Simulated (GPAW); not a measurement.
## Quasiparticle gap of CdI2 (P-3m1) in GPAW

Aim: the G0W0 gap of CdI2 (P-3m1) on PBE, step by step.

Program: GPAW 26.7.0. Level of theory: PBE and many-body steps on it, plane waves. Results are calculated unless marked as measured.

Report form: the programs' logs are mostly left out.

**1. The structure**

The structure is trigonal, space group P-3m1 (No. 164). Conventional cell: a = 4.244 Å, b = 4.244 Å, c = 6.859 Å, α = 90.00°, β = 90.00°, γ = 120.00°. Cd has 6 I at 2.99 Å nearest. I has 3 Cd at 2.99 Å nearest. Farther neighbours and most contacts between anions are not listed.

As a file:

```
Cd I
1.0
     4.24400    0.00000    0.00000
    -2.12200    3.67541    0.00000
     0.00000    0.00000    6.85900
Cd I
1 2
Direct
  0.00000 0.00000 0.00000
  0.33333 0.66667 0.24920
  0.66667 0.33333 0.75080
```

The cell and positions come from the Crystallography Open Database and are kept as given unless a step says otherwise. Spin-orbit coupling is left out unless a step names it.

**2. Ground state**

This step: GPAW 26.7.0; DFT, PBE, plane waves, PAW.

The ground-state density comes first.

Input file run.py:

```python
import json
import numpy as np
from gpaw.mpi import world
from ase import Atoms
from gpaw import GPAW, PW, FermiDirac

atoms = Atoms(['Cd', 'I', 'I'],
    cell=[[4.2440000000, 0.0000000000, 0.0000000000],
      [-2.1220000000, 3.6754118137, 0.0000000000],
      [0.0000000000, 0.0000000000, 6.8590000000]],
    scaled_positions=[[0.0000000000, 0.0000000000, 0.0000000000],
      [0.3333333333, 0.6666666667, 0.2492000000],
      [0.6666666667, 0.3333333333, 0.7508000000]],
    pbc=(True, True, True))
calc = GPAW(mode=PW(450),
    xc='PBE',
    kpts={'size': (6, 6, 4), 'gamma': True},
    occupations=FermiDirac(0.001),
    nbands=-7,
    convergence={'density': 1e-6, 'bands': -3},
    maxiter=100,
    txt='gs.txt')
atoms.calc = calc
res = {'energy': atoms.get_potential_energy()}
kpts = calc.get_ibz_k_points()
res['kpts'] = kpts
res['eigenvalues'] = [calc.get_eigenvalues(kpt=k) for k in range(len(kpts))]
res['n_electrons'] = calc.get_number_of_electrons()
calc.write('gs.gpw')

if world.rank == 0:
    with open('result.json', 'w') as f:
        json.dump(res, f, default=lambda x: x.tolist())
```

On the command line:

```console
> mpirun -n 4 gpaw python run.py
```

The job ended after 9.1 s (4 MPI ranks of Arm Neoverse V1, shared host; peak memory 0.67 GiB).

Numbers from this step:

```
total energy               : -5.613 eV
gap                        : 2.404 eV
k of the valence top       : 0, 0, 0.5
k of the conduction bottom : 0.5, 0.5, 0.5
least direct gap           : 2.637 eV
```

The gap is indirect, with the least direct gap 0.23 eV higher.

**3. Empty states on the mesh, 3×3×2 mesh, 370 bands**

The sums over transitions need many empty states on a uniform mesh; this step solves for them.

Input file run.py:

```python
import json
import numpy as np
from gpaw.mpi import world
from gpaw import GPAW

calc = GPAW('gs.gpw').fixed_density(kpts={'size': (3, 3, 2), 'gamma': True},
    parallel={'domain': 1, 'band': 1},
    txt='nscf.txt')
calc.diagonalize_full_hamiltonian(nbands=370)
calc.write('full.gpw', mode='all')
res = {}
kpts = calc.get_ibz_k_points()
res['kpts'] = kpts
res['eigenvalues'] = [calc.get_eigenvalues(kpt=k) for k in range(len(kpts))]
res['n_electrons'] = calc.get_number_of_electrons()

if world.rank == 0:
    with open('result.json', 'w') as f:
        json.dump(res, f, default=lambda x: x.tolist())
```

On the command line:

```console
> mpirun -n 4 gpaw python run.py
```

Wall time 37 s (4 MPI ranks); peak memory 2 GiB.

Numbers from this step:

```
gap                                                           : 2.504 eV
k of the valence top                                          : 0, 0, 0.5
k of the conduction bottom                                    : 0, 0, 0
least direct gap                                              : 2.637 eV
k points computed                                             : 6
lowest point of the top converged band, above the valence top : 122.2746 eV
```

On this mesh the gap is 2.504 eV. The earlier step found 2.404 eV, so this mesh misses an edge.

**4. Screening and self-energy, 3×3×2 mesh, 167 bands, screening to 78 eV**

G0W0 replaces the xc potential by the self-energy, built once from these orbitals. Only a window of levels is corrected, while the sums run over the empty bands that the input names.

This step: G0W0 on PBE, plane waves, PAW.

Input file run.py:

```python
import json
import numpy as np
from gpaw.mpi import world
from gpaw.response.g0w0 import G0W0

gw = G0W0('full.gpw',
    filename='gw',
    kpts=[0, 1],
    bands=(11, 15),
    ecut=78,
    nbands=167,
    integrate_gamma='WS',
    ppa=True)
gw.calculate()
res = {mode: {k: v for k, v in r.items() if k != 'sigma_eskwn'}
       for mode, r in gw.all_results.items()}

if world.rank == 0:
    with open('result.json', 'w') as f:
        json.dump(res, f, default=lambda x: x.tolist())
```

On the command line:

```console
> mpirun -n 4 gpaw python run.py
```

Wall time 25 s (4 MPI ranks); peak memory 1.3 GiB.

Numbers from this step:

```
G0W0 gap on the points computed              : 3.749 eV
least direct G0W0 gap on the computed points : 3.881 eV
Z at the valence top                         : 0.7979
Z at the conduction bottom                   : 0.8203
starting gap on the mesh                     : 2.504 eV
k of the valence top                         : 0, 0, 0.5
k of the conduction bottom                   : 0, 0, 0
```

The gap on the mesh goes from 2.50 eV to 3.75 eV, a correction of +1.25 eV. The start differs from the 2.40 eV found before because the two sample other k points.

Limits: finite bands, cutoff and mesh; no spin-orbit coupling; coarse k mesh. v1 is the top filled band, c1 the lowest empty one. Levels before and after the correction, in eV, zero at the valence-band top of each column:

```
           conduction bottom  valence top
Kohn-Sham               2.50         0.00
     G0W0               3.75         0.00
```

```
                     level  energy (eV)
Kohn-Sham             Γ v2       -0.146
Kohn-Sham             Γ v1       -0.134
Kohn-Sham             Γ c1        2.504
Kohn-Sham             Γ c2        4.467
Kohn-Sham  (0 0 0.5) v2-v1        0.000
Kohn-Sham     (0 0 0.5) c1        3.627
Kohn-Sham     (0 0 0.5) c2        4.521
     G0W0             Γ v2       -0.169
     G0W0             Γ v1       -0.132
     G0W0             Γ c1        3.749
     G0W0             Γ c2        5.470
     G0W0  (0 0 0.5) v2-v1        0.000
     G0W0     (0 0 0.5) c1        5.038
     G0W0     (0 0 0.5) c2        5.561
```

**5. Where the time went**

Times are wall times on 4 MPI ranks of Arm Neoverse V1, shared host, good to a factor of about two.

```
                     step   time  share  memory (GiB)
             ground state  9.1 s   13 %          0.67
 empty states on the mesh   37 s   52 %           2.0
screening and self-energy   25 s   35 %           1.3
```

**6. Outcome**

| Quantity | Value |
| --- | --- |
| PBE gap | 2.40 eV, indirect |
| G0W0 gap on the mesh | 3.75 eV |
| G0W0 gap over the zone (rigid shift) | 3.65 eV |
| GW settings | 3×3×2 mesh, 167 bands, screening to 78 eV, Godby-Needs plasmon pole |
| known limits | not at the basis limit; no spin-orbit coupling; coarse k mesh |

In words: G0W0 moves the gap on the mesh from 2.50 eV to 3.75 eV (+1.25 eV), with Z of 0.80 and 0.82 at the edges. The mesh misses the band edges by 0.10 eV in all; a rigid shift gives 3.65 eV for the zone. Only 2 of the mesh's irreducible points were corrected, so a valley elsewhere could overtake. Bands and cutoff are finite, so the gap is not at the basis limit. The miss can reach some tenths of an eV and take either sign; the mesh is an error of its own. These stock PAW sets were not made for GW; the filled d or f shell of I lies in the frozen core, which bears on start and correction. In the G0W0 run levels were corrected at 2 k points alone, so a gap called «on the mesh» is the least over those, and an edge elsewhere would be missed. A denser mesh or path gives a starting gap of 2.40 eV: the GW mesh misses a band edge, so its gaps are not the fundamental one. The 3×3×2 mesh is coarse for this cell, which bears on the long-range parts of exchange and screening. The many-body steps are scalar-relativistic: spin-orbit coupling is not in them.

[Paths, hosts, dates, memory and timing lines, banners, echoed tables and standing remarks are left out of the program output.]

[Logs are printed without paths, hosts, clocks, repeated set-up lines and the standing remarks that a program may print on its own settings, such as how far it seeks lower states.]

[Runs of the session that timed out or met a known fault of the program may be left out.]

[Hosts, paths, dates, database ids (printed as entryN), source tags and the programs' standing remarks are cut or masked in the printed files.]
